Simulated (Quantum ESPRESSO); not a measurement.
**BAs: the gap against the share of exact exchange**

Aim: the gap of BAs for a series of mixing parameters, and the slope.

Main program and level: Quantum ESPRESSO 7.5; DFT PBE, scalar-relativistic, plane waves, PseudoDojo norm-conserving pseudopotentials, table sr-pbe-0.4.1-standard, in the first sound run; inputs show where later runs differ.

## (1) Set-up

The structure is cubic, space group F-43m (No. 216). The conventional cell has a = 4.777 Å, b = 4.777 Å, c = 4.777 Å, α = 90.00°, β = 90.00°, γ = 90.00°. Nearest to B lie 4 As at 2.07 Å. As has 4 B at 2.07 Å nearest. Farther neighbours are not listed.

## (2) Ground state

The semilocal ground state, on a finer mesh, as the point of departure.

Input file scf.in:

```
 &control
    calculation='scf',
    prefix='x',
    outdir='./tmp',
    pseudo_dir='./pseudo',
    tprnfor=.true.,
    tstress=.true.,
 /
 &system
    ibrav=0,
    nat=2,
    ntyp=2,
    ecutwfc=84.0,
    occupations='fixed',
    nbnd=11,
 /
 &electrons
    conv_thr=1.0d-12,
    mixing_beta=0.7,
    electron_maxstep=100,
 /
ATOMIC_SPECIES
 B      10.8100  B.upf
 As     74.9216  As.upf
CELL_PARAMETERS angstrom
     0.000000000    2.388500000    2.388500000
     2.388500000    0.000000000    2.388500000
     2.388500000    2.388500000    0.000000000
ATOMIC_POSITIONS crystal
 B      0.000000000   0.000000000   0.000000000
 As     0.750000000   0.750000000   0.750000000
K_POINTS automatic
 10 10 10 0 0 0
```

On the command line:

```console
> OMP_NUM_THREADS=1 mpirun -n 4 pw.x -nk 4 -in scf.in > scf.out
```

The program printed:

```text
Program PWSCF v.7.5

     This program is part of the open-source Quantum ESPRESSO suite
     for quantum simulation of materials; please cite
         "P. Giannozzi et al., J. Phys.:Condens. Matter 21 395502 (2009);
         "P. Giannozzi et al., J. Phys.:Condens. Matter 29 465901 (2017);
         "P. Giannozzi et al., J. Chem. Phys. 152 154105 (2020);
     in publications or presentations arising from this work. More details at

     Message from routine setup:
     using ibrav=0 with symmetry is DISCOURAGED, use correct ibrav instead

     G-vector sticks info
     --------------------
     sticks:   dense  smooth     PW     G-vecs:    dense   smooth      PW
     Sum         955     955    283                19195    19195    3143

     Using Slab Decomposition

     bravais-lattice index     =            0
     lattice parameter (alat)  =       6.3832  a.u.
     unit-cell volume          =     183.9087 (a.u.)^3
     number of atoms/cell      =            2
     number of atomic types    =            2
     number of electrons       =        18.00
     number of Kohn-Sham states=           11
     kinetic-energy cutoff     =      84.0000  Ry
     charge density cutoff     =     336.0000  Ry
     scf convergence threshold =      1.0E-12
     mixing beta               =       0.7000
     number of iterations used =            8  plain     mixing
     Exchange-correlation= PBE
                           (   1   4   3   4   0   0   0)

     celldm(1)=   6.383210  celldm(2)=   0.000000  celldm(3)=   0.000000
     celldm(4)=   0.000000  celldm(5)=   0.000000  celldm(6)=   0.000000

     crystal axes: (cart. coord. in units of alat)
               a(1) = (   0.000000   0.707107   0.707107 )
               a(2) = (   0.707107   0.000000   0.707107 )
               a(3) = (   0.707107   0.707107   0.000000 )

     reciprocal axes: (cart. coord. in units 2 pi/alat)
               b(1) = ( -0.707107  0.707107  0.707107 )
               b(2) = (  0.707107 -0.707107  0.707107 )
               b(3) = (  0.707107  0.707107 -0.707107 )

     PseudoPot. # 1 for B  read from file:
     ./pseudo/B.upf
     Pseudo is Norm-conserving + core correction, Zval =  3.0
     Using radial grid of 1534 points,  4 beta functions with:
                l(1) =   0
                l(2) =   0
                l(3) =   1
                l(4) =   1

     PseudoPot. # 2 for As read from file:
     ./pseudo/As.upf
     Pseudo is Norm-conserving + core correction, Zval = 15.0
     Using radial grid of 1358 points,  6 beta functions with:
                l(1) =   0
                l(2) =   0
                l(3) =   1
                l(4) =   1
                l(5) =   2
                l(6) =   2

     atomic species   valence    mass     pseudopotential
     B                 3.00    10.81000     B ( 1.00)
     As               15.00    74.92160     As( 1.00)

     24 Sym. Ops. (no inversion) found

   Cartesian axes

     site n.     atom                  positions (alat units)
         1        B      tau(   1) = (   0.0000000   0.0000000   0.0000000  )
         2        As     tau(   2) = (   1.0606602   1.0606602   1.0606602  )

     number of k points=    47
                       cart. coord. in units 2pi/alat
        k(    1) = (   0.0000000   0.0000000   0.0000000), wk =   0.0020000
        k(    2) = (   0.0707107   0.0707107  -0.0707107), wk =   0.0160000
        k(    3) = (   0.1414214   0.1414214  -0.1414214), wk =   0.0160000
        k(    4) = (   0.2121320   0.2121320  -0.2121320), wk =   0.0160000
        k(    5) = (   0.2828427   0.2828427  -0.2828427), wk =   0.0160000
        k(    6) = (  -0.3535534  -0.3535534   0.3535534), wk =   0.0080000
        k(    7) = (   0.1414214  -0.0000000   0.0000000), wk =   0.0120000
        k(    8) = (   0.2121320   0.0707107  -0.0707107), wk =   0.0480000
        k(    9) = (   0.2828427   0.1414214  -0.1414214), wk =   0.0480000
        k(   10) = (   0.3535534   0.2121320  -0.2121320), wk =   0.0480000
        k(   11) = (  -0.2828427  -0.4242641   0.4242641), wk =   0.0480000
        k(   12) = (  -0.2121320  -0.3535534   0.3535534), wk =   0.0480000
        k(   13) = (  -0.1414214  -0.2828427   0.2828427), wk =   0.0480000
        k(   14) = (  -0.0707107  -0.2121320   0.2121320), wk =   0.0480000
        k(   15) = (   0.0000000  -0.1414214   0.1414214), wk =   0.0240000
        k(   16) = (   0.2828427  -0.0000000   0.0000000), wk =   0.0120000
[...]
k(   40) = (   0.0000000  -0.2828427   0.4242641), wk =   0.0480000
        k(   41) = (  -0.1414214  -0.5656854   0.7071068), wk =   0.0480000
        k(   42) = (  -0.0707107  -0.4949747   0.6363961), wk =   0.0960000
        k(   43) = (   0.0000000  -0.4242641   0.5656854), wk =   0.0480000
        k(   44) = (  -0.7071068   0.1414214   0.0000000), wk =   0.0240000
        k(   45) = (  -0.1414214  -0.4242641   0.7071068), wk =   0.0480000
        k(   46) = (  -0.0707107  -0.3535534   0.6363961), wk =   0.0480000
        k(   47) = (  -0.7071068   0.2828427   0.0000000), wk =   0.0240000

     Dense  grid:    19195 G-vectors     FFT dimensions: (  40,  40,  40)

     Initial potential from superposition of free atoms

     starting charge      17.9995, renormalised to      18.0000
     Starting wfcs are   13 randomized atomic wfcs

     per-process dynamical memory:    21.4 Mb

     Self-consistent Calculation

     iteration #  1     ecut=    84.00 Ry     beta= 0.70
     Davidson diagonalization with overlap
     ethr =  1.00E-02,  avg # of iterations =  3.3

     Threshold (ethr) on eigenvalues was too large:
     Diagonalizing with lowered threshold

     Davidson diagonalization with overlap
     ethr =  7.81E-04,  avg # of iterations =  1.4

     total energy              =    -217.97793120 Ry
     estimated scf accuracy    <       0.14774559 Ry

     iteration #  2     ecut=    84.00 Ry     beta= 0.70
     Davidson diagonalization with overlap
     ethr =  8.21E-04,  avg # of iterations =  2.9

     total energy              =    -218.01288662 Ry
     estimated scf accuracy    <       0.03483545 Ry

     iteration #  3     ecut=    84.00 Ry     beta= 0.70
     Davidson diagonalization with overlap
     ethr =  1.94E-04,  avg # of iterations =  2.6

     total energy              =    -218.01875376 Ry
     estimated scf accuracy    <       0.00048412 Ry

     iteration #  4     ecut=    84.00 Ry     beta= 0.70
     Davidson diagonalization with overlap
     ethr =  2.69E-06,  avg # of iterations =  6.3

     total energy              =    -218.01891863 Ry
     estimated scf accuracy    <       0.00017835 Ry

[...]
iteration #  9     ecut=    84.00 Ry     beta= 0.70
     Davidson diagonalization with overlap
     ethr =  2.23E-12,  avg # of iterations =  3.4

     total energy              =    -218.01896184 Ry
     estimated scf accuracy    <          5.2E-12 Ry

     iteration # 10     ecut=    84.00 Ry     beta= 0.70
     Davidson diagonalization with overlap
     ethr =  1.00E-13,  avg # of iterations =  3.3

     total energy              =    -218.01896184 Ry
     estimated scf accuracy    <          2.3E-12 Ry

     iteration # 11     ecut=    84.00 Ry     beta= 0.70
     Davidson diagonalization with overlap
     ethr =  1.00E-13,  avg # of iterations =  1.0

     End of self-consistent calculation

          k = 0.0000 0.0000 0.0000 (  2421 PWs)   bands (ev):

   -24.5688 -24.5688 -24.5688 -24.5494 -24.5494  -4.0547  11.3421  11.3421
    11.3421  14.6346  14.6346

          k = 0.0707 0.0707-0.0707 (  2385 PWs)   bands (ev):

   -24.5684 -24.5680 -24.5680 -24.5494 -24.5494  -3.8906   9.9497  11.0415
    11.0415  14.7778  15.0317

          k = 0.1414 0.1414-0.1414 (  2409 PWs)   bands (ev):

   -24.5676 -24.5662 -24.5662 -24.5491 -24.5491  -3.4067   7.5879  10.4683
    10.4683  14.5614  15.7502

          k = 0.2121 0.2121-0.2121 (  2397 PWs)   bands (ev):

   -24.5667 -24.5645 -24.5645 -24.5482 -24.5482  -2.6394   5.2993   9.9609
     9.9609  14.2891  16.1566

          k = 0.2828 0.2828-0.2828 (  2407 PWs)   bands (ev):

   -24.5659 -24.5636 -24.5636 -24.5470 -24.5470  -1.7220   3.4265   9.6352
     9.6352  14.1062  16.1863

          k =-0.3536-0.3536 0.3536 (  2392 PWs)   bands (ev):

   -24.5656 -24.5634 -24.5634 -24.5465 -24.5465  -1.1872   2.5677   9.5244
     9.5244  14.0438  16.1491

          k = 0.1414-0.0000 0.0000 (  2381 PWs)   bands (ev):

   -24.5693 -24.5673 -24.5673 -24.5499 -24.5489  -3.8358  10.3472  10.5117
    10.5117  14.1314  15.7044

          k = 0.2121 0.0707-0.0707 (  2399 PWs)   bands (ev):

   -24.5691 -24.5656 -24.5654 -24.5503 -24.5482  -3.4575   8.3489   9.8833
    10.2334  14.2608  15.9136

          k = 0.2828 0.1414-0.1414 (  2393 PWs)   bands (ev):

   -24.5681 -24.5639 -24.5636 -24.5499 -24.5474  -2.7803   6.0799   9.4094
     9.6486  14.6123  15.9462

          k = 0.3536 0.2121-0.2121 (  2398 PWs)   bands (ev):

   -24.5667 -24.5631 -24.5625 -24.5488 -24.5465  -1.8895   4.0728   9.0825
     9.1754  14.6141  16.0374

          k =-0.2828-0.4243 0.4243 (  2396 PWs)   bands (ev):

   -24.5656 -24.5630 -24.5623 -24.5474 -24.5463  -1.1301   2.7909   8.6795
     9.2007  14.5890  16.0831

          k =-0.2121-0.3536 0.3536 (  2399 PWs)   bands (ev):

   -24.5654 -24.5632 -24.5625 -24.5473 -24.5468  -1.3232   3.0917   8.5001
     9.4720  14.6677  16.2576

          k =-0.1414-0.2828 0.2828 (  2405 PWs)   bands (ev):

   -24.5662 -24.5636 -24.5635 -24.5488 -24.5471  -2.2010   4.6990   8.5784
     9.9489  14.8425  16.2498

          k =-0.0707-0.2121 0.2121 (  2398 PWs)   bands (ev):

   -24.5674 -24.5653 -24.5645 -24.5497 -24.5480  -3.0377   6.8182   8.9393
    10.5437  15.0570  15.7332

          k = 0.0000-0.1414 0.1414 (  2387 PWs)   bands (ev):

   -24.5683 -24.5672 -24.5663 -24.5498 -24.5488  -3.6195   8.8954   9.7266
    11.0417  15.0700  15.1038

          k = 0.2828-0.0000 0.0000 (  2385 PWs)   bands (ev):

   -24.5706 -24.5633 -24.5633 -24.5513 -24.5474  -3.1870   8.3485   9.2155
     9.2155  13.3505  16.6853

          k = 0.3536 0.0707-0.0707 (  2390 PWs)   bands (ev):

[...]
k = 0.4243 0.1414-0.1414 (  2400 PWs)   bands (ev):

[...]
k =-0.2121-0.4950 0.4950 (  2390 PWs)   bands (ev):

[...]
k =-0.1414-0.4243 0.4243 (  2378 PWs)   bands (ev):

[...]
k =-0.0707-0.3536 0.3536 (  2396 PWs)   bands (ev):

[...]
k = 0.0000-0.2828 0.2828 (  2401 PWs)   bands (ev):

[...]
k = 0.4243 0.0000-0.0000 (  2397 PWs)   bands (ev):

[...]
k = 0.4950 0.0707-0.0707 (  2395 PWs)   bands (ev):

[...]
k =-0.1414-0.5657 0.5657 (  2384 PWs)   bands (ev):

[...]
k =-0.0707-0.4950 0.4950 (  2383 PWs)   bands (ev):

[...]
k =-0.0000-0.4243 0.4243 (  2373 PWs)   bands (ev):

[...]
k = 0.5657-0.0000 0.0000 (  2401 PWs)   bands (ev):

[...]
k =-0.0707-0.6364 0.6364 (  2393 PWs)   bands (ev):

[...]
k = 0.0000-0.5657 0.5657 (  2386 PWs)   bands (ev):

[...]
k =-0.7071 0.0000 0.0000 (  2402 PWs)   bands (ev):

[...]
k = 0.2828 0.1414 0.0000 (  2398 PWs)   bands (ev):

[...]
k = 0.3536 0.2121-0.0707 (  2393 PWs)   bands (ev):

[...]
k =-0.2828-0.4243 0.5657 (  2402 PWs)   bands (ev):

[...]
k =-0.2121-0.3536 0.4950 (  2390 PWs)   bands (ev):

[...]
k = 0.4243 0.1414-0.0000 (  2397 PWs)   bands (ev):

[...]
k =-0.2121-0.4950 0.6364 (  2392 PWs)   bands (ev):

[...]
k =-0.1414-0.4243 0.5657 (  2384 PWs)   bands (ev):

[...]
k =-0.0707-0.3536 0.4950 (  2387 PWs)   bands (ev):

[...]
k = 0.0000-0.2828 0.4243 (  2388 PWs)   bands (ev):

   -24.5663 -24.5625 -24.5589 -24.5502 -24.5467  -1.4364   4.6814   6.3433
     8.8046  15.5058  16.5932

          k =-0.1414-0.5657 0.7071 (  2392 PWs)   bands (ev):

   -24.5716 -24.5567 -24.5548 -24.5534 -24.5446  -0.6783   3.9698   6.8798
     7.2769  13.6061  14.5343

          k =-0.0707-0.4950 0.6364 (  2393 PWs)   bands (ev):

   -24.5695 -24.5576 -24.5543 -24.5526 -24.5453  -0.0195   3.3243   5.9405
     7.1697  14.1292  15.9060

          k = 0.0000-0.4243 0.5657 (  2380 PWs)   bands (ev):

   -24.5669 -24.5599 -24.5549 -24.5513 -24.5465  -0.0095   3.3776   5.3615
     7.5423  14.5340  17.9869

          k =-0.7071 0.1414 0.0000 (  2384 PWs)   bands (ev):

   -24.5720 -24.5550 -24.5547 -24.5528 -24.5443   0.1760   2.9634   6.7503
     6.8267  13.7738  13.8460

          k =-0.1414-0.4243 0.7071 (  2386 PWs)   bands (ev):

   -24.5669 -24.5609 -24.5549 -24.5515 -24.5461  -0.3482   3.7240   5.8861
     7.1902  15.7804  16.6769

          k =-0.0707-0.3536 0.6364 (  2390 PWs)   bands (ev):

   -24.5653 -24.5619 -24.5543 -24.5513 -24.5465   0.0598   3.3651   5.6555
     6.8515  16.0964  17.0832

          k =-0.7071 0.2828 0.0000 (  2396 PWs)   bands (ev):

   -24.5672 -24.5598 -24.5539 -24.5519 -24.5460   0.2664   3.2372   5.9948
     6.2460  15.8917  16.2209

     highest occupied, lowest unoccupied level (ev):    11.3421   12.5378

!    total energy              =    -218.01896184 Ry
     estimated scf accuracy    <          9.0E-13 Ry

     The total energy is the sum of the following terms:
     one-electron contribution =    -102.13040114 Ry
     hartree contribution      =      60.97137238 Ry
     xc contribution           =     -50.01781033 Ry
     ewald contribution        =    -126.84212275 Ry

     convergence has been achieved in  11 iterations

     Forces acting on atoms (cartesian axes, Ry/au):

     atom    1 type  1   force =    -0.00000000   -0.00000000   -0.00000000
     atom    2 type  2   force =     0.00000000    0.00000000    0.00000000

     Total force =     0.000000     Total SCF correction =     0.000000

     Computing stress (Cartesian axis) and pressure

          total   stress  (Ry/bohr**3)                   (kbar)     P=       27.44
   0.00018650   0.00000000   0.00000000           27.44        0.00        0.00
   0.00000000   0.00018650   0.00000000            0.00       27.44        0.00
   0.00000000   0.00000000   0.00018650            0.00        0.00       27.44

     Writing all to output data dir ./tmp/x.save/ :
     XML data file, charge density, pseudopotentials, collected wavefunctions

   JOB DONE.
```

The job ended after 13 s (4 MPI ranks of Arm Neoverse N1, shared host; peak memory 0.08 GiB; 53 s of CPU time).

Numbers from this step:

```
free energy                  : -2966.2991 eV
energy per atom              : -1483.1495 eV
volume per atom              : 13.63 Å³
pressure                     : 2.744 GPa
gap on the ground-state mesh : 1.196 eV
```

At this level the gap is 1.20 eV on the k-mesh of the self-consistent run, which can miss the band edges.

(Part 1 of 3 ends here.)

[Launcher and loader lines and one remark on files are left out of these logs.]

[Logs are printed without paths, hosts, clocks, repeated set-up lines and the standing remarks that a program may print on its own settings, such as how far it seeks lower states.]

[Hosts, paths, dates, database ids (printed as entryN), source tags and the programs' standing remarks are cut or masked in the printed files.]
